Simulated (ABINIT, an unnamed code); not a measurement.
# CsBH4 (F-43m): changed settings of a GW run in ABINIT, part 2 of 2

What do changed inputs do to GW on CsBH4 (F-43m)?

ABINIT 10.8.3.22 (patched build); LDA and many-body steps on it, plane waves. Known limits of the many-body steps: not at the basis limit; no spin-orbit coupling; coarse k mesh.

So far. Step 2 (Screening, 2×2×2 mesh, 73 bands, screening to 114.3 eV): Local fields lower ε∞ by 14 %. On a Γ-centred mesh this coarse the value itself is usually too large, while a short band sum pulls it down. Step 3 (Base): The gap on the mesh goes from 5.30 eV to 8.00 eV, a correction of +2.70 eV.

### Step 4. Exchange cutoff

Level of this step: G0W0 on LDA, plane waves, norm-conserving pseudopotentials (ABINIT).

run.abi

```
acell 3*1.0 Angstrom
rprim 
  0.000000000000 3.665985860000 3.665985860000
  3.665985860000 0.000000000000 3.665985860000
  3.665985860000 3.665985860000 0.000000000000
ntypat 3
znucl 55 5 1
natom 6
typat 1 2 3 3 3 3
xred 
  0.000000000000 0.000000000000 0.000000000000
  0.500000000000 0.500000000000 0.500000000000
  0.596621622500 0.596621622500 0.596621622500
  0.210135132500 0.596621622500 0.596621622500
  0.596621622500 0.596621622500 0.210135132500
  0.596621622500 0.210135132500 0.596621622500
pp_dirpath "pseudos"
pseudos "Cs.upf, B.upf, H.upf"
ecut 34
ngkpt 2 2 2
nshiftk 1
shiftk 0 0 0
kptopt 1
chksymbreak 0
istwfk *1
occopt 1
irdwfk 1
optdriver 4
nband 73
gwcalctyp 0
ecutsigx 5.1
symsigma 1
nkptgw 2
kptgw 
  0.5000000000 0.5000000000 0.0000000000
  0.0000000000 0.0000000000 0.0000000000
bdgw 
  7 10
  6 12
ecuteps 4.2
irdscr 1
ppmodel 1
indata_prefix "in"
outdata_prefix "out"
tmpdata_prefix "tmp"
```

Launch:

```bash
$ abinit run.abi > log
```

Output:

```text
.Version 10.8.3.22 of ABINIT. v10.8.2 released Aug 2026.

 Symmetries : space group F-4 3 m (#216); Bravais cF (face-center cubic)
[... echo of the input left out ...]
== DATASET  1 ==================================================================
-   mpi_nproc: 1, omp_nthreads: -1 (-1 if OMP is not activated)

--- !DatasetInfo
iteration_state: {dtset: 1, }
dimensions: {natom: 6, nkpt: 3, mband: 73, nsppol: 1, nspinor: 1, nspden: 1, mpw: 6346, }
cutoff_energies: {ecut:  34.0, pawecutdg:  -1.0, }
electrons: {nelect:   1.60000000E+01, charge:   0.00000000E+00, occopt:   1.00000000E+00, tsmear:   1.00000000E-02, }

 SIGMA: Calculation of the GW corrections

 Based on a program developped by R.W. Godby, V. Olevano, G. Onida, and L. Reining.
 Incorporated in ABINIT by V. Olevano, G.-M. Rignanese, and M. Torrent.
.Using double precision arithmetic ; gwpc =  8

[... cell and pseudopotentials left out ...]
--------------------------------------------------------------------------------

 ==== K-mesh for the wavefunctions ====
 Number of points in the irreducible wedge :     3
[... list of points left out ...]
 Together with 24 symmetry operations and time-reversal symmetry
 yields     8 points in the full Brillouin Zone.

 ==== Q-mesh for screening function ====
 Number of points in the irreducible wedge :     3
[... list of points left out ...]
 Together with 24 symmetry operations and time-reversal symmetry
 yields     8 points in the full Brillouin Zone.

 vcoul_init : cutoff-mode = AUXILIARY_FUNCTION
 q-points for optical limit:   1
     1)      0.000010    0.000020    0.000030
 setmesh: FFT mesh size selected  =    36x   36x   36
          total number of points  =        46656

 Number of electrons calculated from density =   16.0000; Expected =   16.0000
[...]
number of omega for Sigma on real axis              0
 max omega for Sigma on real axis  [eV]           0.00
 zcut for avoiding poles [eV]                     0.10

 EPSILON^-1 parameters (SCR file):
 dimension of the eps^-1 matrix on file            283
 dimension of the eps^-1 matrix used               283
 number of plane-waves for wavefunctions          6231
 number of bands                                    73
 number of q-points in IBZ                           3
 number of frequencies                               2
 number of real frequencies                          1
 number of imag frequencies                          1

 matrix elements of self-energy operator (all in [eV])

 Perturbative Calculation

--- !SelfEnergy_ee
iteration_state: {dtset: 1, }
kpoint     : [   0.500,    0.500,    0.000, ]
spin       : 1
KS_gap     :    5.297
QP_gap     :    7.957
Delta_QP_KS:    2.660
data: !SigmaeeData |
     Band     E0 <VxcDFT>   SigX SigC(E0)      Z dSigC/dE  Sig(E)    E-E0       E
        7  -1.916 -12.132 -15.795   2.153   0.810  -0.234 -13.356  -1.224  -3.140
        8  -1.916 -12.132 -15.795   2.153   0.810  -0.234 -13.356  -1.224  -3.140
        9   3.381  -6.841  -2.764  -2.426   0.870  -0.150  -5.405   1.436   4.817
[...]
--- !SelfEnergy_ee
iteration_state: {dtset: 1, }
kpoint     : [   0.000,    0.000,    0.000, ]
spin       : 1
KS_gap     :    5.702
QP_gap     :    8.430
Delta_QP_KS:    2.728
data: !SigmaeeData |
     Band     E0 <VxcDFT>   SigX SigC(E0)      Z dSigC/dE  Sig(E)    E-E0       E
[...]
11   4.778  -7.622  -3.161  -2.542   0.864  -0.157  -5.963   1.659   6.437
       12   4.778  -7.622  -3.161  -2.542   0.864  -0.157  -5.963   1.659   6.437

== END DATASET(S) ==============================================================
================================================================================

 -outvars: echo values of variables after computation  --------
           etotal      0.0000000000E+00
            nband          73
             nkpt           3
          spgroup         216
 [... the other variables as echoed above ...]

 Calculation completed.
```

Numbers from this step:

```
G0W0 gap on the points computed              : 7.957 eV
starting gap on the mesh                     : 5.297 eV
k of the valence top                         : 0.5, 0.5, 0
k of the conduction bottom                   : 0.5, 0.5, 0
Z at the valence top                         : 0.81
Z at the conduction bottom                   : 0.87
least direct G0W0 gap on the computed points : 7.957 eV
```

### Step 5. Screening cutoff above the file's

run.abi, as its differences from that of step 4:

```diff
@@ -30,3 +30,3 @@
 gwcalctyp 0
-ecutsigx 5.1
+ecutsigx 34
 symsigma 1
@@ -39,3 +39,3 @@
   6 12
-ecuteps 4.2
+ecuteps 16.8
 irdscr 1
```

Launch:

```bash
$ abinit run.abi > log
```

Output:

```text
.Version 10.8.3.22 of ABINIT. v10.8.2 released Aug 2026.

 Symmetries : space group F-4 3 m (#216); Bravais cF (face-center cubic)
[... echo of the input left out ...]
== DATASET  1 ==================================================================
-   mpi_nproc: 1, omp_nthreads: -1 (-1 if OMP is not activated)

--- !DatasetInfo
iteration_state: {dtset: 1, }
dimensions: {natom: 6, nkpt: 3, mband: 73, nsppol: 1, nspinor: 1, nspden: 1, mpw: 6346, }
cutoff_energies: {ecut:  34.0, pawecutdg:  -1.0, }
electrons: {nelect:   1.60000000E+01, charge:   0.00000000E+00, occopt:   1.00000000E+00, tsmear:   1.00000000E-02, }

 SIGMA: Calculation of the GW corrections

 Based on a program developped by R.W. Godby, V. Olevano, G. Onida, and L. Reining.
 Incorporated in ABINIT by V. Olevano, G.-M. Rignanese, and M. Torrent.
.Using double precision arithmetic ; gwpc =  8

[... cell and pseudopotentials left out ...]
--------------------------------------------------------------------------------

 ==== K-mesh for the wavefunctions ====
 Number of points in the irreducible wedge :     3
[... list of points left out ...]
 Together with 24 symmetry operations and time-reversal symmetry
 yields     8 points in the full Brillouin Zone.

 ==== Q-mesh for screening function ====
 Number of points in the irreducible wedge :     3
[... list of points left out ...]
 Together with 24 symmetry operations and time-reversal symmetry
 yields     8 points in the full Brillouin Zone.

 vcoul_init : cutoff-mode = AUXILIARY_FUNCTION
 q-points for optical limit:   1
     1)      0.000010    0.000020    0.000030
 setmesh: FFT mesh size selected  =    54x   54x   54
          total number of points  =       157464

 Number of electrons calculated from density =   16.0000; Expected =   16.0000
[...]
number of omega for Sigma on real axis              0
 max omega for Sigma on real axis  [eV]           0.00
 zcut for avoiding poles [eV]                     0.10

 EPSILON^-1 parameters (SCR file):
 dimension of the eps^-1 matrix on file            283
 dimension of the eps^-1 matrix used               283
 number of plane-waves for wavefunctions          6231
 number of bands                                    73
 number of q-points in IBZ                           3
 number of frequencies                               2
 number of real frequencies                          1
 number of imag frequencies                          1

 matrix elements of self-energy operator (all in [eV])

 Perturbative Calculation

--- !SelfEnergy_ee
iteration_state: {dtset: 1, }
kpoint     : [   0.500,    0.500,    0.000, ]
spin       : 1
KS_gap     :    5.297
QP_gap     :    7.998
Delta_QP_KS:    2.700
data: !SigmaeeData |
     Band     E0 <VxcDFT>   SigX SigC(E0)      Z dSigC/dE  Sig(E)    E-E0       E
        7  -1.916 -12.132 -15.856   2.153   0.810  -0.234 -13.405  -1.273  -3.190
        8  -1.916 -12.132 -15.856   2.153   0.810  -0.234 -13.405  -1.273  -3.190
        9   3.381  -6.841  -2.774  -2.426   0.870  -0.150  -5.414   1.427   4.808
[...]
--- !SelfEnergy_ee
iteration_state: {dtset: 1, }
kpoint     : [   0.000,    0.000,    0.000, ]
spin       : 1
KS_gap     :    5.702
QP_gap     :    8.466
Delta_QP_KS:    2.764
data: !SigmaeeData |
     Band     E0 <VxcDFT>   SigX SigC(E0)      Z dSigC/dE  Sig(E)    E-E0       E
[...]
11   4.778  -7.622  -3.174  -2.542   0.864  -0.157  -5.974   1.648   6.426
       12   4.778  -7.622  -3.174  -2.542   0.864  -0.157  -5.974   1.648   6.426

== END DATASET(S) ==============================================================
================================================================================

 -outvars: echo values of variables after computation  --------
           etotal      0.0000000000E+00
            nband          73
             nkpt           3
          spgroup         216
 [... the other variables as echoed above ...]

 Calculation completed.
```

The run ended normally, though the input holds a fault or crude settings.

The fault put into this input: screening cutoff above the file's. It printed a gap of 8.00 eV, the value of the sound run: the program fell back on what its files hold, so an unchanged gap is no proof of convergence.

### Step 6. Side by side

```
            run   mesh  bands  screening cutoff (eV)  DFT gap (eV)  gap on the mesh (eV)  direct (eV)  ε∞ used
           base  2×2×2     73                  114.3         5.297                 7.998        7.998     2.35
exchange cutoff  2×2×2     73                  114.3         5.297                 7.957        7.957     2.35
```

### Step 7. Outcome

| Property | Result |
| --- | --- |
| base | 7.998 eV |
| exchange cutoff | 7.957 eV |
| known limits | not at the basis limit; no spin-orbit coupling; coarse k mesh |

What this shows: Exchange cutoff: −0.041 eV against base (keys changed: ecutsigx). Bands and cutoff are finite, so the gap is not at the basis limit. The miss can reach some tenths of an eV and take either sign; the mesh is an error of its own. In the G0W0 runs levels were corrected at 2 k points alone, so a gap called «on the mesh» is the least over those, and an edge elsewhere would be missed. The 2×2×2 mesh is coarse for this cell, which bears on the long-range parts of exchange and screening. The many-body steps are scalar-relativistic: spin-orbit coupling is not in them.

[Paths, hosts, dates, memory and timing lines, banners, echoed tables and standing remarks are left out of the program output.]

[Logs are printed without paths, hosts, clocks, repeated set-up lines and the standing remarks that a program may print on its own settings, such as how far it seeks lower states.]

[Runs of the session that timed out or met a known fault of the program may be left out.]

[Hosts, paths, dates, database ids (printed as entryN), source tags and the programs' standing remarks are cut or masked in the printed files.]

[G0W0 gaps are taken among the corrected bands and points alone; a level outside them can change the order at an edge.]

[Where the unnamed code stands beside ABINIT at settings called matched, ABINIT's density can come from a denser mesh and the files from another edition; pairs whose starting gaps differed by over 0.03 eV were left out, so agreement reads better than it is.]
